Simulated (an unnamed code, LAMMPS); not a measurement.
# An extra electron or hole in a frame of amorphous poly(p-phenylene) (as short chains C38H30) from 300 K (204 atoms)

Aim: add and remove one electron in a frame of amorphous poly(p-phenylene) (as short chains C38H30) from 300 K (204 atoms), with atoms held and relaxed, and read trapping energy and localisation.

Program: the unnamed code. Level of theory: Kohn-Sham DFT, PBE+D3(BJ), PAW (set soft_2), plane waves. Results are calculated unless marked as measured.

### Step 1. Starting point

The cell holds 204 atoms: 114 C and 90 H. Cell: a = 12.860 Å, b = 12.860 Å, c = 12.860 Å, α = 90.0°, β = 90.0°, γ = 90.0°. 3 poly(p-phenylene) chains of 6 units with methyl end groups placed at random, at 1.14 g/cm³; overlaps pushed apart, then 20 ps at 800 K with MMFF94 bonds, angles, torsions, charges and radii (Halgren, J. Comput. Chem. 17, 490 (1996)) in harmonic and 12-6 forms. Snapshot after 30 ps at 300 K and fixed volume.

What the set-up can't give: The network of contacts between molecules at the start is that of the classical potential that made the cell, and needn't be the one that DFT or experiment would give. The Brillouin zone is sampled at Γ only, in a cell whose shortest periodic width is 13 Å.

### Step 2. Single point at the start

A single point comes first, to see the forces before anything moves.

File input.yaml:

```yaml
crystal:
  lattice:
    - [12.85967, 0.0, 0.0]
    - [0.0, 12.85967, 0.0]
    - [0.0, 0.0, 12.85967]
  atoms:
    - { symbol: C, position: [0.34429, 0.25622, 0.25169] }
    - { symbol: C, position: [0.3278, 0.15925, 0.19166] }
    - { symbol: C, position: [0.23685, 0.10091, 0.2082] }
    - { symbol: C, position: [0.22311, 0.00533, 0.16974] }
    - { symbol: C, position: [0.29861, 0.96284, 0.10621] }
    - { symbol: C, position: [0.39237, 0.01604, 0.09026] }
    - { symbol: C, position: [0.40719, 0.11403, 0.13112] }
    - { symbol: C, position: [0.28711, 0.8566, 0.0669] }
    - { symbol: C, position: [0.1932, 0.82836, 0.02646] }
    - { symbol: C, position: [0.17314, 0.72609, 0.995] }
    - { symbol: C, position: [0.25191, 0.65125, 0.0013] }
    - { symbol: C, position: [0.34862, 0.68475, 0.03924] }
    - { symbol: C, position: [0.36315, 0.78462, 0.06851] }
    - { symbol: C, position: [0.24475, 0.54728, 0.9558] }
    - { symbol: C, position: [0.27197, 0.4639, 0.02049] }
    - { symbol: C, position: [0.27497, 0.35794, 0.98615] }
    - { symbol: C, position: [0.25628, 0.34248, 0.88444] }
    - { symbol: C, position: [0.23337, 0.41974, 0.81534] }
    - { symbol: C, position: [0.22843, 0.52695, 0.84972] }
    - { symbol: C, position: [0.26568, 0.24202, 0.85052] }
    - { symbol: C, position: [0.19524, 0.16301, 0.88447] }
    - { symbol: C, position: [0.22472, 0.06091, 0.86588] }
    - { symbol: C, position: [0.31407, 0.03691, 0.80954] }
    - { symbol: C, position: [0.37105, 0.11565, 0.76253] }
    - { symbol: C, position: [0.3451, 0.22149, 0.78443] }
    - { symbol: C, position: [0.34043, 0.92587, 0.79113] }
    - { symbol: C, position: [0.27888, 0.85242, 0.74175] }
    - { symbol: C, position: [0.31264, 0.75652, 0.71246] }
    - { symbol: C, position: [0.41451, 0.72937, 0.74296] }
    - { symbol: C, position: [0.47596, 0.79953, 0.79856] }
    - { symbol: C, position: [0.44002, 0.89517, 0.81824] }
    - { symbol: C, position: [0.4591, 0.63205, 0.70572] }
    [... 166 atom lines left out ...]
    - { symbol: H, position: [0.60292, 0.38134, 0.34967] }
    - { symbol: H, position: [0.60611, 0.6117, 0.09943] }
    - { symbol: H, position: [0.78433, 0.64391, 0.13874] }
    - { symbol: H, position: [0.46962, 0.42649, 0.14131] }
    - { symbol: H, position: [0.42305, 0.46657, 0.27015] }
    - { symbol: H, position: [0.45755, 0.55973, 0.16995] }
kpoints:
  mp_grid: { grid: [1, 1, 1] }
hamiltonian:
  xc: pbe
  dispersion: d3bj
scf:
  occupations: { method: fixed }
output:
  forces: true
```

Launch:

```console
dft run input.yaml --threads 4 --pin off --max-ram 8192MiB --backend cpu --events-out ev --progress --plain --runs-dir out
```

Numbers of over 12 decimals in the logs are rounded to 6 here.

Output:

```text
Engine: dft, aarch64-unknown-linux-gnu
Pseudopotentials: kind: paw
Pseudopotential: C, paw, valence charge 4, recommended cutoff 420 eV (normal), C.paw
Pseudopotential: H, paw, valence charge 1, recommended cutoff 420 eV (normal), H.paw
[... 5 lines on functional and potentials left out ...]
Crystal: 204 atoms, lattice volume = 2126.618 Å³
Basis set: ecut = 420 eV, 41755 PW (Γ), exchange–correlation on 180×180×180 points (8 copies of the dense FFT grid, shifted against one another)
Bands: 477, of which v1, the nominal top of the filled ones, is band 273 counted from 1 (272 counted from 0)
Symmetry: 1 space group operations
Space group: P1 (ITA 1), of the structure as read, at distance tolerance 1.3e-4 Å
k-points: 1
[... 5 lines on functional and potentials left out ...]
Initial density: superposition of atomic densities (neutral atoms: chi_scale 0, normalization atom), corrected by the library's trained network
Initial wavefunctions: pseudopotential atomic-orbital guess
Functional: x = pbe(κ = 0.804, μ = 0.219515), c = pbe(β = 0.066725)
SCF iter   1: F=—  HF=-30043.494839 eV  |F-HF|=—  |Δ(HF+E_count)|=         —  Δρ=3.60e-3  dr2=3.62e-1  ethr=1.77e-3  ⟨swp⟩=5.0  Hψ=1499  notcnv=0  defer=201
preconditioner: auto → Resta (q_TF=auto, 2.175 Å⁻¹)  ε∞=2.5  [insulator: Δε(μ)=2.840 eV  Ē_g=15.404 eV  n_scr=364 (ndim 8)  ℏωp=18.8 eV  f_vac=0.196  ε∞_Penn≈2.5]
SCF iter   2: F=—  HF=-30043.468249 eV  |F-HF|=—  |Δ(HF+E_count)|=   2.66e-2  Δρ=1.87e-3  dr2=6.87e-2  ethr=6.63e-5  ⟨swp⟩=3.0  Hψ=741  notcnv=0  defer=202
SCF iter   3: F=—  HF=-30043.487451 eV  |F-HF|=—  |Δ(HF+E_count)|=   1.92e-2  Δρ=7.05e-4  dr2=1.35e-2  ethr=1.26e-5  ⟨swp⟩=3.0  Hψ=465  notcnv=0  defer=81
automatic band count: iteration 3 solves 356 bands in place of 477: the levels show a gap, and the empty bands left out lie too high to hold charge; the band table lists the bands solved (type scf.n_extra_bands for more)
SCF iter   4: F=—  HF=-30043.490628 eV  |F-HF|=—  |Δ(HF+E_count)|=   3.18e-3  Δρ=2.12e-4  dr2=1.63e-3  ethr=2.48e-6  ⟨swp⟩=2.0  Hψ=512  notcnv=0  defer=81
SCF iter   5: F=—  HF=-30043.491090 eV  |F-HF|=—  |Δ(HF+E_count)|=   4.62e-4  Δρ=8.97e-5  dr2=2.88e-4  ethr=2.99e-7  ⟨swp⟩=2.0  Hψ=510  notcnv=0  defer=81
SCF iter   6: F=—  HF=-30043.491062 eV  |F-HF|=—  |Δ(HF+E_count)|=   2.85e-5  Δρ=3.22e-5  dr2=3.04e-5  ethr=5.28e-8  ⟨swp⟩=2.0  Hψ=535  notcnv=0  defer=79
SCF iter   7: F=—  HF=-30043.491051 eV  |F-HF|=—  |Δ(HF+E_count)|=   1.03e-5  Δρ=1.23e-5  dr2=4.68e-6  ethr=5.57e-9  ⟨swp⟩=2.0  Hψ=592  notcnv=0  defer=77
SCF iter   8: F=—  HF=-30043.491051 eV  |F-HF|=—  |Δ(HF+E_count)|=   6.04e-7  Δρ=3.87e-6  dr2=4.47e-7  ethr=8.58e-10  ⟨swp⟩=2.0  Hψ=535  notcnv=0  defer=77
SCF iter   9: F=-30043.491051 eV  HF=-30043.491051 eV  |F-HF|=3.16e-8  |Δ(HF+E_count)|=   3.20e-8  Δρ=1.53e-6  dr2=7.22e-8  ethr=1.83e-11  ⟨swp⟩=4.0  Hψ=1125  notcnv=0
SCF 1 converged in 9 iterations: F = -30043.491051 eV  dr2 = 7.22e-8
  greatest PAW one-centre occupation: 0.705 electrons in one spin orbital (limit 2), on the C atom at site 16 (counted from 0), in its partial waves of l = 0
SCF converged after 9 iterations
Free energy (F): -30043.491051 eV
Harris-Foulkes:  -30043.491051 eV  (|F-HF|=3.16e-8)
Internal energy: -30043.491051 eV  (E = F + TS)
E sigma→0 (E₀):  -30043.491051 eV
Fermi energy:    0.704910 eV
--- Per-component energies (eV) ---
  E_band       = -3534.680804
  E_kinetic    = 11656.330301
  E_local      = -34442.430225  (includes V_loc(G=0)·N_el)
  E_nonlocal   = 3301.089534
  E_hartree    = 12311.935947
  E_xc         = -6289.745676
  E_vxc        = -7823.951149  (∫ρ·V_xc dr)
  E_paw        = -11385.300455  (= ΣΔE_a)
  E_vpaw       = -849.461382  (= ΣTr[D̂ρ^β])
  E_aug_tail   = -0.124609  (compensation charges beyond the density's cutoff)
  E_ewald      = -5180.353659
  E_disp       = -14.892209  (pairwise vdW)
  E_smearing   = -0.000000  (= −TS)
  E_closure    = -0.000000  (closes the sum)
  Σ components = -30043.491051   (vs F -30043.491051, Δ=0.00e0)
--- Forces (eV/Å), atoms counted from 1 ---
  atom   1  C     -4.25800015    -0.49210496    -0.17427932
  atom   2  C      0.35612874    -1.06802900     0.39267335
  atom   3  C     -0.35979290     2.52638360     1.29954738
  atom   4  C      1.78601097    -0.02448240    -1.51727568
  atom   5  C      1.64072119    -0.86751533    -0.08125572
  atom   6  C     -0.35635418     0.48953188    -0.50221414
  atom   7  C     -1.34502807     0.53637420     0.85369760
  atom   8  C     -1.20468249     1.69836672    -0.18898866
  atom   9  C     -1.99955941    -1.05191757     0.07211164
  atom  10  C     -0.50160670    -0.30637937     0.06288367
  atom  11  C      0.12837450     0.85663163    -0.57317231
  atom  12  C      0.74711795    -2.16690676    -0.70885081
  atom  13  C      2.00315573     0.10015065     0.53736031
  atom  14  C      0.58062552    -0.76203056     0.38673331
[...]
atom 203  H      0.59538009     0.09343105    -0.45356418
  atom 204  H     -0.76844644     0.34556790    -0.08854414
  max |Σ_I F_I| component: 4.76e-5 eV/Å
```

The job ended after 19 s (4 threads of Arm Neoverse V1, shared host; peak memory 2.6 GiB; 76 s of CPU time).

The column dr2 measures how far the density is from self-consistency, as an energy; F and HF (Harris–Foulkes) agree once it is small.

The r.m.s. force at the start is 1.1 eV/Å.

### Step 3. Relaxation

The atoms are relaxed in the fixed cell, aiming at the force tolerance of the input.

File input.yaml:

```yaml
crystal:
  lattice:
    - [12.85967, 0.0, 0.0]
    - [0.0, 12.85967, 0.0]
    - [0.0, 0.0, 12.85967]
  atoms:
    [... the 204 atom lines of step 2 ...]
kpoints:
  mp_grid: { grid: [1, 1, 1] }
hamiltonian:
  xc: pbe
  dispersion: d3bj
scf:
  occupations: { method: fixed }
output:
  forces: true
relax:
  f_tol: 0.05
  max_steps: 120
```

Output:

```text
[...]
Crystal: 204 atoms, lattice volume = 2126.618 Å³
Basis set: ecut = 420 eV, 41755 PW (Γ), exchange–correlation on 180×180×180 points (8 copies of the dense FFT grid, shifted against one another)
Bands: 477, of which v1, the nominal top of the filled ones, is band 273 counted from 1 (272 counted from 0)
Symmetry: 1 space group operations
[...]
k-points: 1
[...]
SCF iter   1: F=—  HF=-30043.494839 eV  |F-HF|=—  |Δ(HF+E_count)|=         —  Δρ=3.60e-3  dr2=3.62e-1  ethr=1.77e-3  ⟨swp⟩=5.0  Hψ=1499  notcnv=0  defer=201
[...]
SCF iter   6: F=-30043.491041 eV  HF=-30043.491046 eV  |F-HF|=4.81e-6  |Δ(HF+E_count)|=   2.73e-5  Δρ=3.24e-5  dr2=3.10e-5  ethr=1.14e-8  ⟨swp⟩=3.0  Hψ=1169  notcnv=0
SCF 1 converged in 6 iterations: F = -30043.491041 eV  dr2 = 3.10e-5
[...]
relax step   1: F+E_penalty+E_count = -30043.49104100 eV  Δ(F+E_penalty+E_count) = +0.000e0 eV  max|allowed force component| = 4.258e0 eV/Å  Δτ_max = 0.0000 Å  (6 SCF iters, dr2 threshold 6.25e-5 eV, accepted)
[... from here on, the SCF cycles and remarks between the steps are left out ...]
relax step   2: F+E_penalty+E_count = -30050.47439741 eV  Δ(F+E_penalty+E_count) = -6.983e0 eV  max|allowed force component| = 1.796e0 eV/Å  Δτ_max = 0.1948 Å  (6 SCF iters, dr2 threshold 1.00e-4 eV, accepted)
relax step   3: F+E_penalty+E_count = -30052.05490186 eV  Δ(F+E_penalty+E_count) = -1.581e0 eV  max|allowed force component| = 8.324e-1 eV/Å  Δτ_max = 0.1930 Å  (6 SCF iters, dr2 threshold 1.00e-4 eV, accepted)
relax step   4: F+E_penalty+E_count = -30052.34878358 eV  Δ(F+E_penalty+E_count) = -2.939e-1 eV  max|allowed force component| = 2.706e-1 eV/Å  Δτ_max = 0.2000 Å  (6 SCF iters, dr2 threshold 1.00e-4 eV, accepted)
relax step   5: F+E_penalty+E_count = -30052.47204677 eV  Δ(F+E_penalty+E_count) = -1.233e-1 eV  max|allowed force component| = 1.563e-1 eV/Å  Δτ_max = 0.1950 Å  (8 SCF iters, dr2 threshold 7.73e-6 eV, accepted)
relax step   6: F+E_penalty+E_count = -30052.50437445 eV  Δ(F+E_penalty+E_count) = -3.233e-2 eV  max|allowed force component| = 2.234e-1 eV/Å  Δτ_max = 0.1503 Å  (8 SCF iters, dr2 threshold 2.58e-6 eV, accepted)
relax step   7: F+E_penalty+E_count = -30052.53840054 eV  Δ(F+E_penalty+E_count) = -3.403e-2 eV  max|allowed force component| = 8.556e-2 eV/Å  Δτ_max = 0.0901 Å  (6 SCF iters, dr2 threshold 1.67e-5 eV, accepted)
relax step   8: F+E_penalty+E_count = -30052.56107854 eV  Δ(F+E_penalty+E_count) = -2.268e-2 eV  max|allowed force component| = 7.581e-2 eV/Å  Δτ_max = 0.1331 Å  (9 SCF iters, accepted)
relax step   9: F+E_penalty+E_count = -30052.57176669 eV  Δ(F+E_penalty+E_count) = -1.069e-2 eV  max|allowed force component| = 9.133e-2 eV/Å  Δτ_max = 0.1339 Å  (9 SCF iters, accepted)
relax step  10: F+E_penalty+E_count = -30052.58009795 eV  Δ(F+E_penalty+E_count) = -8.331e-3 eV  max|allowed force component| = 7.853e-2 eV/Å  Δτ_max = 0.0446 Å  (6 SCF iters, dr2 threshold 6.55e-6 eV, accepted)
relax step  11: F+E_penalty+E_count = -30052.58925524 eV  Δ(F+E_penalty+E_count) = -9.157e-3 eV  max|allowed force component| = 9.247e-2 eV/Å  Δτ_max = 0.0750 Å  (6 SCF iters, dr2 threshold 4.56e-6 eV, accepted)
relax step  12: F+E_penalty+E_count = -30052.59518890 eV  Δ(F+E_penalty+E_count) = -5.934e-3 eV  max|allowed force component| = 1.370e-1 eV/Å  Δτ_max = 0.0906 Å  (6 SCF iters, dr2 threshold 6.32e-6 eV, accepted)
relax step  13: F+E_penalty+E_count = -30052.60002164 eV  Δ(F+E_penalty+E_count) = -4.833e-3 eV  max|allowed force component| = 1.788e-1 eV/Å  Δτ_max = 0.0852 Å  (6 SCF iters, dr2 threshold 1.88e-5 eV, accepted)
relax step  14: F+E_penalty+E_count = -30052.60410131 eV  Δ(F+E_penalty+E_count) = -4.080e-3 eV  max|allowed force component| = 1.964e-1 eV/Å  Δτ_max = 0.0882 Å  (5 SCF iters, dr2 threshold 3.20e-5 eV, accepted)
relax step  15: F+E_penalty+E_count = -30052.60872905 eV  Δ(F+E_penalty+E_count) = -4.628e-3 eV  max|allowed force component| = 1.702e-1 eV/Å  Δτ_max = 0.1064 Å  (5 SCF iters, dr2 threshold 3.86e-5 eV, accepted)
relax step  16: F+E_penalty+E_count = -30052.61384202 eV  Δ(F+E_penalty+E_count) = -5.113e-3 eV  max|allowed force component| = 1.507e-1 eV/Å  Δτ_max = 0.0899 Å  (5 SCF iters, dr2 threshold 2.18e-5 eV, accepted)
relax step  17: F+E_penalty+E_count = -30052.61815368 eV  Δ(F+E_penalty+E_count) = -4.312e-3 eV  max|allowed force component| = 1.137e-1 eV/Å  Δτ_max = 0.1082 Å  (6 SCF iters, dr2 threshold 1.71e-5 eV, accepted)
relax step  18: F+E_penalty+E_count = -30052.62045612 eV  Δ(F+E_penalty+E_count) = -2.302e-3 eV  max|allowed force component| = 4.871e-2 eV/Å  Δτ_max = 0.0363 Å  (5 SCF iters, dr2 threshold 7.35e-6 eV, accepted)
relax step  19: F+E_penalty+E_count = -30052.62045780 eV  Δ(F+E_penalty+E_count) = -1.678e-6 eV  max|allowed force component| = 4.850e-2 eV/Å  Δτ_max = 0.0000 Å  (4 SCF iters, accepted)
SCF converged after 4 iterations
Free energy (F): -30052.620458 eV
[...]
Internal energy: -30052.620458 eV  (E = F + TS)
E sigma→0 (E₀):  -30052.620458 eV
Fermi energy:    0.751924 eV
[...]
Σ components = -30052.620458   (vs F -30052.620458, Δ=0.00e0)
--- Forces (eV/Å), atoms counted from 1 ---
  atom   1  C     -0.00205445     0.00186919     0.00340847
  atom   2  C      0.01023900    -0.00127122     0.00270124
  atom   3  C     -0.01462564    -0.00305824    -0.01138162
  atom   4  C     -0.00340835     0.00490316    -0.00003424
[...]
atom 204  H      0.00021001    -0.00086954     0.00058961
  max |Σ_I F_I| component: 2.00e-5 eV/Å
--- Relaxed structure (19 steps of the walk, 19 accepted, 0 SCFs on fresh bases) ---
  F+E_penalty+E_count = -30052.62045780 eV   max|allowed force component| = 4.850e-2 eV/Å
  atoms:
    - { symbol: C, position: [0.351816, 0.257320, 0.266998] }
    - { symbol: C, position: [0.329895, 0.155493, 0.214922] }
    - { symbol: C, position: [0.239173, 0.099538, 0.237848] }
    - { symbol: C, position: [0.222001, 0.00169622, 0.194946] }
[...]
- { symbol: H, position: [0.426058, 0.577423, 0.189315] }
```

The job ended after 4.7 min (4 threads; peak memory 2.5 GiB).

The relaxation converged after 19 steps, 9.13 eV below its start, with a largest force component of 0.048 eV/Å.

[end of part 1 of 4]

[Logs are printed without paths, hosts, clocks, repeated set-up lines and the standing remarks that a program may print on its own settings, such as how far it seeks lower states.]

[Hosts, paths, dates, database ids (printed as entryN), source tags and the programs' standing remarks are cut or masked in the printed files.]

[The MMFF94 radii named for the starting cell were scaled by 0.96; in molecules described by MMFF94, hydrogen bound to N, O or S took a small fixed 12-6 site in their place.]
